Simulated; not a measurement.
# Magnetic state of TiCl3 from several starts, part 2 of 2

Aim: find out whether TiCl3 carries moments, and which collinear order costs least.

Plane-wave spin-polarised DFT; first run at PBEsol with U = 3 eV on Ti d; each input names its own settings.

So far, largest site moment (μB): step 2 (run 1 (ferro ++)) 0.803; step 3 (start 2: antiferro +−) 0.782.

In doubt: couplings from runs with rigid moments are approximate, which bears on exchange couplings and what follows from them.

### 4. Start 3: antiferro q=(0,1/2,1/2) +−+−

Level of this step: PBEsol with U = 3 eV on Ti d; plane-wave spin-polarised DFT, collinear, default PAW files, self-consistent single point.

Wavevectors q are in fractions of the reciprocal vectors of the first cell as typed.

The shells start from the occupation matrices of the lowest run so far, in the hope that the orders share one orbital state.

The cell is doubled to 16 atoms to hold this order.

The input, input.yaml:

```yaml
crystal:
  lattice:
    - [2.9989562933, -5.234171235, 0.0]
    - [5.9979125866, 10.46834247, 0.0]
    - [2.9810792203, 5.234171235, 6.1698947979]
  atoms:
    - { symbol: Ti, position: [0.32335174, 0.33832413, 0.0], spin: 1.0 }
    - { symbol: Ti, position: [0.32335174, 0.83832413, 0.0], spin: -1.0 }
    - { symbol: Ti, position: [0.67664826, 0.16167587, 0.0], spin: 1.0 }
    - { symbol: Ti, position: [0.67664826, 0.66167587, 0.0], spin: -1.0 }
    - { symbol: Cl, position: [0.65518537, 0.22099796, 0.21318945] }
    - { symbol: Cl, position: [0.65518537, 0.72099796, 0.21318945] }
    - { symbol: Cl, position: [0.34481463, 0.77900204, 0.78681055] }
    - { symbol: Cl, position: [0.34481463, 0.27900204, 0.78681055] }
    - { symbol: Cl, position: [0.34505549, 0.38173071, 0.23446033] }
    - { symbol: Cl, position: [0.34505549, 0.88173071, 0.23446033] }
    - { symbol: Cl, position: [0.99792175, 0.05529758, 0.23446033] }
    - { symbol: Cl, position: [0.99792175, 0.55529758, 0.23446033] }
    - { symbol: Cl, position: [0.00207825, 0.94470242, 0.76553967] }
    - { symbol: Cl, position: [0.00207825, 0.44470242, 0.76553967] }
    - { symbol: Cl, position: [0.65494451, 0.61826929, 0.76553967] }
    - { symbol: Cl, position: [0.65494451, 0.11826929, 0.76553967] }
magnetization:
  spin_polarized: true
kpoints:
  mp_grid: { grid: [6, 3, 6] }
hamiltonian:
  xc: pbesol
  hubbard:
    occupation_matrices:
      a0_more:
        matrix:
          - [0.6525, 0.2407, 0.0, -0.3423, 0.0]
          - [0.2407, 0.2936, 0.0, -0.0828, 0.0]
          - [0.0, 0.0, 0.2157, 0.0, -0.0827]
          - [-0.3423, -0.0828, 0.0, 0.3876, 0.0]
          - [0.0, 0.0, -0.0827, 0.0, 0.1592]
      a0_less:
        matrix:
          - [0.077, -0.0009, 0.0, 0.0124, 0.0]
          - [-0.0009, 0.1762, 0.0, 0.0641, 0.0]
          - [0.0, 0.0, 0.2, 0.0, -0.0701]
          - [0.0124, 0.0641, 0.0, 0.1378, 0.0]
          - [0.0, 0.0, -0.0701, 0.0, 0.1402]
      a1_more:
        matrix:
          - [0.6525, 0.2407, 0.0, -0.3423, 0.0]
          - [0.2407, 0.2936, 0.0, -0.0828, 0.0]
          - [0.0, 0.0, 0.2157, 0.0, -0.0827]
          - [-0.3423, -0.0828, 0.0, 0.3876, 0.0]
          - [0.0, 0.0, -0.0827, 0.0, 0.1592]
      a1_less:
        matrix:
          - [0.077, -0.0009, 0.0, 0.0124, 0.0]
          - [-0.0009, 0.1762, 0.0, 0.0641, 0.0]
          - [0.0, 0.0, 0.2, 0.0, -0.0701]
          - [0.0124, 0.0641, 0.0, 0.1378, 0.0]
          - [0.0, 0.0, -0.0701, 0.0, 0.1402]
    sites:
      - { site: 0, l: d, u_eff: 3.0, starting_ns: [{ spin: up, occupation_matrix: a0_more }, { spin: down, occupation_matrix: a0_less }] }
      - { site: 1, l: d, u_eff: 3.0, starting_ns: [{ spin: up, occupation_matrix: a0_less }, { spin: down, occupation_matrix: a0_more }] }
      - { site: 2, l: d, u_eff: 3.0, starting_ns: [{ spin: up, occupation_matrix: a1_more }, { spin: down, occupation_matrix: a1_less }] }
      - { site: 3, l: d, u_eff: 3.0, starting_ns: [{ spin: up, occupation_matrix: a1_less }, { spin: down, occupation_matrix: a1_more }] }
    projectors: ortho-atomic
scf:
  occupations: { method: fermi_dirac, width: 0.1 }
  lower_state_search: "off"
checkpoint:
  write: ground.run
  compress: false
  write_wavefunctions: false
  write_every: 100000
```

The run is started by

```bash
$ dft run input.yaml --threads 4 --pin off --max-ram 8192MiB --backend cpu --events-out ev --progress --plain --runs-dir out
```

Numbers of over 12 decimals in the logs are rounded to 6 here.

Output:

```text
[...]
Crystal: 16 atoms, lattice volume = 387.397 Å³
Basis set: ecut = 420 eV, 7585 PW (Γ)
Bands: 84, of which v1, the nominal top of the filled ones, is band 66 counted from 1 (65 counted from 0)
Symmetry: 2 space group operations
[...]
k-points: 56 of 108
[...]
Starting moments: Σ|m| = 4 μB on 4 of 16 sites
[...]
Free energy (F): -22642.594180 eV
[...]
Internal energy: -22642.593842 eV  (E = F + TS)
E sigma→0 (E₀):  -22642.594011 eV
Entropy (-TS):   -0.000338 eV (-0.021 meV/atom)
Fermi energy:    4.711414 eV
[...]
--- Specified on-site occupations, and those of the state reported ---
  electrons in the specified blocks: 9.7592 specified, 9.7543 found
[...]
Occupation matrices written to <dir>
[key lines of the parts left out:]
SCF converged after 30 iterations
Magnetization: 0.0000 μB (66.0000 up, 66.0000 down)
```

Wall time 2.9 min (4 threads of Arm Neoverse V2, shared host); peak memory 3.3 GiB.

Site moment by atom:

```tsv
atom	site moment (μB)
Ti1	0.790
Ti2	-0.790
Ti3	0.790
Ti4	-0.790
Cl5	-0.011
Cl6	0.011
Cl7	0.011
Cl8	-0.011
Cl9	-0.004
Cl10	0.004
Cl11	-0.008
Cl12	0.008
Cl13	0.008
Cl14	-0.008
Cl15	0.004
Cl16	-0.004
```

The run ends antiferromagnetic, with moments up to 0.790 μB, 1.17 meV an atom below the first run in free energy.

### 5. Start 4: antiferro q=(0,1/2,0) +−−+

A self-consistent run from these starting moments shows which magnetic state they lead to.

To compare like with like, the orbital state of the lowest run so far is carried over.

This order needs a doubled cell of 16 atoms.

This run holds the same structure in another cell (c 8.623 → 6.170 Å, α 45.7 → 90.1°, β 110.8 → 90.1°).

The input, input.yaml:

```yaml
crystal:
  lattice:
    - [2.9989562933, -5.234171235, 0.0]
    - [5.9979125866, 10.46834247, 0.0]
    - [-0.017877073, 0.0, 6.1698947979]
  atoms:
    - { symbol: Ti, position: [0.32335174, 0.33832413, 0.0], spin: 1.0 }
    - { symbol: Ti, position: [0.32335174, 0.83832413, 0.0], spin: -1.0 }
    - { symbol: Ti, position: [0.67664826, 0.16167587, 0.0], spin: -1.0 }
    - { symbol: Ti, position: [0.67664826, 0.66167587, 0.0], spin: 1.0 }
    - { symbol: Cl, position: [0.65518537, 0.327592685, 0.21318945] }
    - { symbol: Cl, position: [0.65518537, 0.827592685, 0.21318945] }
    - { symbol: Cl, position: [0.34481463, 0.172407315, 0.78681055] }
    - { symbol: Cl, position: [0.34481463, 0.672407315, 0.78681055] }
    - { symbol: Cl, position: [0.34505549, 0.498960875, 0.23446033] }
    - { symbol: Cl, position: [0.34505549, 0.998960875, 0.23446033] }
    - { symbol: Cl, position: [0.99792175, 0.172527745, 0.23446033] }
    - { symbol: Cl, position: [0.99792175, 0.672527745, 0.23446033] }
    - { symbol: Cl, position: [0.00207825, 0.327472255, 0.76553967] }
    - { symbol: Cl, position: [0.00207825, 0.827472255, 0.76553967] }
    - { symbol: Cl, position: [0.65494451, 0.001039125, 0.76553967] }
    - { symbol: Cl, position: [0.65494451, 0.501039125, 0.76553967] }
magnetization:
  spin_polarized: true
kpoints:
  mp_grid: { grid: [6, 3, 6] }
hamiltonian:
  xc: pbesol
  hubbard:
    occupation_matrices:
      a0_more:
        matrix:
          - [0.6525, 0.2407, 0.0, -0.3423, 0.0]
          - [0.2407, 0.2936, 0.0, -0.0828, 0.0]
          - [0.0, 0.0, 0.2157, 0.0, -0.0827]
          - [-0.3423, -0.0828, 0.0, 0.3876, 0.0]
          - [0.0, 0.0, -0.0827, 0.0, 0.1592]
      a0_less:
        matrix:
          - [0.077, -0.0009, 0.0, 0.0124, 0.0]
          - [-0.0009, 0.1762, 0.0, 0.0641, 0.0]
          - [0.0, 0.0, 0.2, 0.0, -0.0701]
          - [0.0124, 0.0641, 0.0, 0.1378, 0.0]
          - [0.0, 0.0, -0.0701, 0.0, 0.1402]
      a1_more:
        matrix:
          - [0.6525, 0.2407, 0.0, -0.3423, 0.0]
          - [0.2407, 0.2936, 0.0, -0.0828, 0.0]
          - [0.0, 0.0, 0.2157, 0.0, -0.0827]
          - [-0.3423, -0.0828, 0.0, 0.3876, 0.0]
          - [0.0, 0.0, -0.0827, 0.0, 0.1592]
      a1_less:
        matrix:
          - [0.077, -0.0009, 0.0, 0.0124, 0.0]
          - [-0.0009, 0.1762, 0.0, 0.0641, 0.0]
          - [0.0, 0.0, 0.2, 0.0, -0.0701]
          - [0.0124, 0.0641, 0.0, 0.1378, 0.0]
          - [0.0, 0.0, -0.0701, 0.0, 0.1402]
    sites:
      - { site: 0, l: d, u_eff: 3.0, starting_ns: [{ spin: up, occupation_matrix: a0_more }, { spin: down, occupation_matrix: a0_less }] }
      - { site: 1, l: d, u_eff: 3.0, starting_ns: [{ spin: up, occupation_matrix: a0_less }, { spin: down, occupation_matrix: a0_more }] }
      - { site: 2, l: d, u_eff: 3.0, starting_ns: [{ spin: up, occupation_matrix: a1_less }, { spin: down, occupation_matrix: a1_more }] }
      - { site: 3, l: d, u_eff: 3.0, starting_ns: [{ spin: up, occupation_matrix: a1_more }, { spin: down, occupation_matrix: a1_less }] }
    projectors: ortho-atomic
scf:
  occupations: { method: fermi_dirac, width: 0.1 }
  lower_state_search: "off"
checkpoint:
  write: ground.run
  compress: false
  write_wavefunctions: false
  write_every: 100000
```

Output:

```text
[...]
Crystal: 16 atoms, lattice volume = 387.397 Å³
Basis set: ecut = 420 eV, 7579 PW (Γ)
Bands: 84, of which v1, the nominal top of the filled ones, is band 66 counted from 1 (65 counted from 0)
Symmetry: 2 space group operations
[...]
k-points: 56 of 108
[...]
Starting moments: Σ|m| = 4 μB on 4 of 16 sites
[...]
Free energy (F): -22642.609446 eV
[...]
Internal energy: -22642.609212 eV  (E = F + TS)
E sigma→0 (E₀):  -22642.609329 eV
Entropy (-TS):   -0.000234 eV (-0.015 meV/atom)
Fermi energy:    4.675146 eV
[...]
--- Specified on-site occupations, and those of the state reported ---
  electrons in the specified blocks: 9.7592 specified, 9.7593 found
[...]
Occupation matrices written to <dir>
[key lines of the parts left out:]
SCF converged after 24 iterations
Magnetization: 0.0000 μB (66.0000 up, 66.0000 down)
```

Wall time 2.4 min (4 threads); peak memory 3.2 GiB; 9.4 min of CPU time.

The run ends antiferromagnetic, with moments up to 0.789 μB, 2.12 meV an atom below the first run in free energy.

### 6. Start 5: antiferro q=(1/2,1/2,0) +−−+

To compare like with like, the orbital state of the lowest run so far is carried over.

This order needs a doubled cell of 16 atoms.

This run holds the same structure in another cell (a 6.032 → 12.065 Å, b 12.065 → 5.998 Å, γ 120.4 → 60.2°).

input.yaml, the sections that differ from step 5:

```yaml
crystal:
  lattice:
    - [5.9979125866, -10.46834247, 0.0]
    - [5.9979125866, 0.0, 0.0]
    - [-0.017877073, 0.0, 6.1698947979]
  atoms:
    - { symbol: Ti, position: [0.82335174, 0.67664826, 0.0], spin: 1.0 }
    - { symbol: Ti, position: [0.32335174, 0.67664826, 0.0], spin: -1.0 }
    - { symbol: Ti, position: [0.17664826, 0.32335174, 0.0], spin: -1.0 }
    - { symbol: Ti, position: [0.67664826, 0.32335174, 0.0], spin: 1.0 }
    - { symbol: Cl, position: [0.0, 0.65518537, 0.21318945] }
    - { symbol: Cl, position: [0.5, 0.65518537, 0.21318945] }
    - { symbol: Cl, position: [0.0, 0.34481463, 0.78681055] }
    - { symbol: Cl, position: [0.5, 0.34481463, 0.78681055] }
    - { symbol: Cl, position: [0.67356687, 0.99792175, 0.23446033] }
    - { symbol: Cl, position: [0.17356687, 0.99792175, 0.23446033] }
    - { symbol: Cl, position: [0.32643313, 0.34505549, 0.23446033] }
    - { symbol: Cl, position: [0.82643313, 0.34505549, 0.23446033] }
    - { symbol: Cl, position: [0.67356687, 0.65494451, 0.76553967] }
    - { symbol: Cl, position: [0.17356687, 0.65494451, 0.76553967] }
    - { symbol: Cl, position: [0.32643313, 0.00207825, 0.76553967] }
    - { symbol: Cl, position: [0.82643313, 0.00207825, 0.76553967] }
kpoints:
  mp_grid: { grid: [3, 6, 6] }
# magnetization, hamiltonian, scf, checkpoint: as in step 5
```

Output:

```text
[...]
Crystal: 16 atoms, lattice volume = 387.397 Å³
Basis set: ecut = 420 eV, 7583 PW (Γ)
Bands: 84, of which v1, the nominal top of the filled ones, is band 66 counted from 1 (65 counted from 0)
Symmetry: 4 space group operations
[...]
k-points: 40 of 108
[...]
Starting moments: Σ|m| = 4 μB on 4 of 16 sites
[...]
Free energy (F): -22642.591551 eV
[...]
Internal energy: -22642.591281 eV  (E = F + TS)
E sigma→0 (E₀):  -22642.591416 eV
Entropy (-TS):   -0.000269 eV (-0.017 meV/atom)
Fermi energy:    4.708766 eV
[...]
--- Specified on-site occupations, and those of the state reported ---
  electrons in the specified blocks: 9.7592 specified, 9.7571 found
[...]
Occupation matrices written to <dir>
[key lines of the parts left out:]
SCF converged after 22 iterations
Magnetization: -0.0000 μB (66.0000 up, 66.0000 down)
```

The job ended after 1.7 min (4 threads; peak memory 2.6 GiB).

The run ends antiferromagnetic, with moments up to 0.801 μB, 1.00 meV an atom below the first run in free energy.

### 7. Run 6 (ferro ++)

The same order again, its shells started from the orbital state of the lowest run.

The input, input.yaml:

```yaml
crystal:
  lattice:
    - [2.9989562933, -5.234171235, 0.0]
    - [2.9989562933, 5.234171235, 0.0]
    - [-0.017877073, 0.0, 6.1698947979]
  atoms:
    - { symbol: Ti, position: [0.32335174, 0.67664826, 0.0], spin: 1.0 }
    - { symbol: Ti, position: [0.67664826, 0.32335174, 0.0], spin: 1.0 }
    - { symbol: Cl, position: [0.65518537, 0.65518537, 0.21318945] }
    - { symbol: Cl, position: [0.34481463, 0.34481463, 0.78681055] }
    - { symbol: Cl, position: [0.34505549, 0.99792175, 0.23446033] }
    - { symbol: Cl, position: [0.99792175, 0.34505549, 0.23446033] }
    - { symbol: Cl, position: [0.00207825, 0.65494451, 0.76553967] }
    - { symbol: Cl, position: [0.65494451, 0.00207825, 0.76553967] }
magnetization:
  spin_polarized: true
kpoints:
  mp_grid: { grid: [6, 6, 6] }
hamiltonian:
  xc: pbesol
  hubbard:
    occupation_matrices:
      a0_more:
        matrix:
          - [0.6525, 0.2407, 0.0, -0.3423, 0.0]
          - [0.2407, 0.2936, 0.0, -0.0828, 0.0]
          - [0.0, 0.0, 0.2157, 0.0, -0.0827]
          - [-0.3423, -0.0828, 0.0, 0.3876, 0.0]
          - [0.0, 0.0, -0.0827, 0.0, 0.1592]
      a0_less:
        matrix:
          - [0.077, -0.0009, 0.0, 0.0124, 0.0]
          - [-0.0009, 0.1762, 0.0, 0.0641, 0.0]
          - [0.0, 0.0, 0.2, 0.0, -0.0701]
          - [0.0124, 0.0641, 0.0, 0.1378, 0.0]
          - [0.0, 0.0, -0.0701, 0.0, 0.1402]
      a1_more:
        matrix:
          - [0.6525, 0.2407, 0.0, -0.3423, 0.0]
          - [0.2407, 0.2936, 0.0, -0.0828, 0.0]
          - [0.0, 0.0, 0.2157, 0.0, -0.0827]
          - [-0.3423, -0.0828, 0.0, 0.3876, 0.0]
          - [0.0, 0.0, -0.0827, 0.0, 0.1592]
      a1_less:
        matrix:
          - [0.077, -0.0009, 0.0, 0.0124, 0.0]
          - [-0.0009, 0.1762, 0.0, 0.0641, 0.0]
          - [0.0, 0.0, 0.2, 0.0, -0.0701]
          - [0.0124, 0.0641, 0.0, 0.1378, 0.0]
          - [0.0, 0.0, -0.0701, 0.0, 0.1402]
    sites:
      - { site: 0, l: d, u_eff: 3.0, starting_ns: [{ spin: up, occupation_matrix: a0_more }, { spin: down, occupation_matrix: a0_less }] }
      - { site: 1, l: d, u_eff: 3.0, starting_ns: [{ spin: up, occupation_matrix: a1_more }, { spin: down, occupation_matrix: a1_less }] }
    projectors: ortho-atomic
scf:
  occupations: { method: fermi_dirac, width: 0.1 }
  lower_state_search: "off"
checkpoint:
  write: ground.run
  compress: false
  write_wavefunctions: false
  write_every: 100000
```

Output:

```text
[...]
Crystal: 8 atoms, lattice volume = 193.698 Å³
Basis set: ecut = 420 eV, 3795 PW (Γ)
Bands: 42, of which v1, the nominal top of the filled ones, is band 33 counted from 1 (32 counted from 0)
Symmetry: 4 space group operations
[...]
k-points: 68 of 216
[...]
Starting moments: Σ|m| = 2 μB on 2 of 8 sites
[...]
Free energy (F): -11321.287768 eV
[...]
Internal energy: -11321.287569 eV  (E = F + TS)
E sigma→0 (E₀):  -11321.287669 eV
Entropy (-TS):   -0.000199 eV (-0.025 meV/atom)
Fermi energy:    4.746565 eV
[...]
--- Specified on-site occupations, and those of the state reported ---
  electrons in the specified blocks: 4.8796 specified, 4.8759 found
[...]
Occupation matrices written to <dir>
[key lines of the parts left out:]
SCF converged after 24 iterations
Magnetization: 2.0000 μB (34.0000 up, 32.0000 down)
```

The job ended after 31 s (4 threads; peak memory 1.2 GiB; 1.9 min of CPU time).

The run ends ferromagnetic, with moments up to 0.803 μB.

It ends on the same state as the earlier run of this order.

### 8. Energies of the orders

Lowest of the starts tried; no proof of the ground state. Ranking, by row:

```tsv
typed order	final state	order kept	energy over the lowest (meV an atom)	energy (meV a magnetic atom)	largest moment (μB)	net moment (μB a cell)	atoms
antiferro +-	antiferromagnetic	yes	0	0	0.782	0	8
antiferro q=(0,1/2,0) +--+	antiferromagnetic	yes	0.267	1.069	0.789	0	16
antiferro q=(0,1/2,1/2) +-+-	antiferromagnetic	yes	1.221	4.886	0.79	0	16
antiferro q=(1/2,1/2,0) +--+	antiferromagnetic	yes	1.386	5.543	0.801	0	16
ferro ++	ferromagnetic	yes	2.387	9.547	0.803	2	8
```

### 9. Against a Heisenberg model

Couplings from a run on the lowest state (rigid moments), the nearest shells, then any above a tenth of the largest J:

```tsv
pair	distance (Å)	mean J (meV)	range within the shell (meV)
Ti–Ti	3.37	-1.64	0
Ti–Ti	3.70	-2.10	0
Ti–Ti	6.00	0.0214	0
Ti–Ti	6.03	0.0210	0
Ti–Ti	6.17	0.0144	0
Ti–Ti	6.77	-0.00185	0
Ti–Ti	7.02	-0.00166	0
Ti–Ti	7.04	-0.0168	0
```

With E = −Σ J e·e over ordered pairs, summed pair by pair out to 11.27 Å, the orders cost (meV a magnetic atom):

```tsv
typed order	self-consistent	from the couplings
antiferro +-	0.0	0.0
antiferro q=(0,1/2,0) +--+	1.1	3.6
antiferro q=(0,1/2,1/2) +-+-	4.9	7.7
antiferro q=(1/2,1/2,0) +--+	5.5	6.8
ferro ++	9.5	10.9
```

### 10. What came out

| Property | Result |
| --- | --- |
| lowest state found | antiferromagnetic (typed antiferro +−) |
| largest site moment in that state | 0.782 μB |
| net moment a cell in that state | 0 μB |
| next state | antiferromagnetic, 1.07 meV a magnetic atom higher |

Of the runs that finished, the antiferromagnetic state from the start «antiferro +−» lies lowest, with moments up to 0.782 μB, 1.1 meV a magnetic atom below the next, another antiferromagnetic state. The two lowest states lie so close that the mesh, the functional or spin–orbit coupling could swap them. The moments on Ti change by no more than 3 % between the orders, so they keep their size. The couplings rank the orders otherwise than the self-consistent runs; why was not tested.

What this leaves open: Only 5 distinct collinear end states were compared; further patterns, canted and longer-period orders are not in the ranking. The cell is a computed entry of a database, at its computed volume; whether it is the phase that this substance takes at low temperature was not checked, so the results belong to this structure alone. The program's own search for lower states was off in the run that this rests on.

[Logs and program files are shortened in this print: banners, set-up blocks, solver, clock and traceback lines can be left out without a mark of their own.]

[Logs are printed without paths, hosts, clocks, repeated set-up lines and the standing remarks that a program may print on its own settings, such as how far it seeks lower states.]

[Hosts, paths, dates, database ids (printed as entryN), source tags and the programs' standing remarks are cut or masked in the printed files.]

[Where a cell is said to come from a database of computed structures, the database is the Materials Project.]
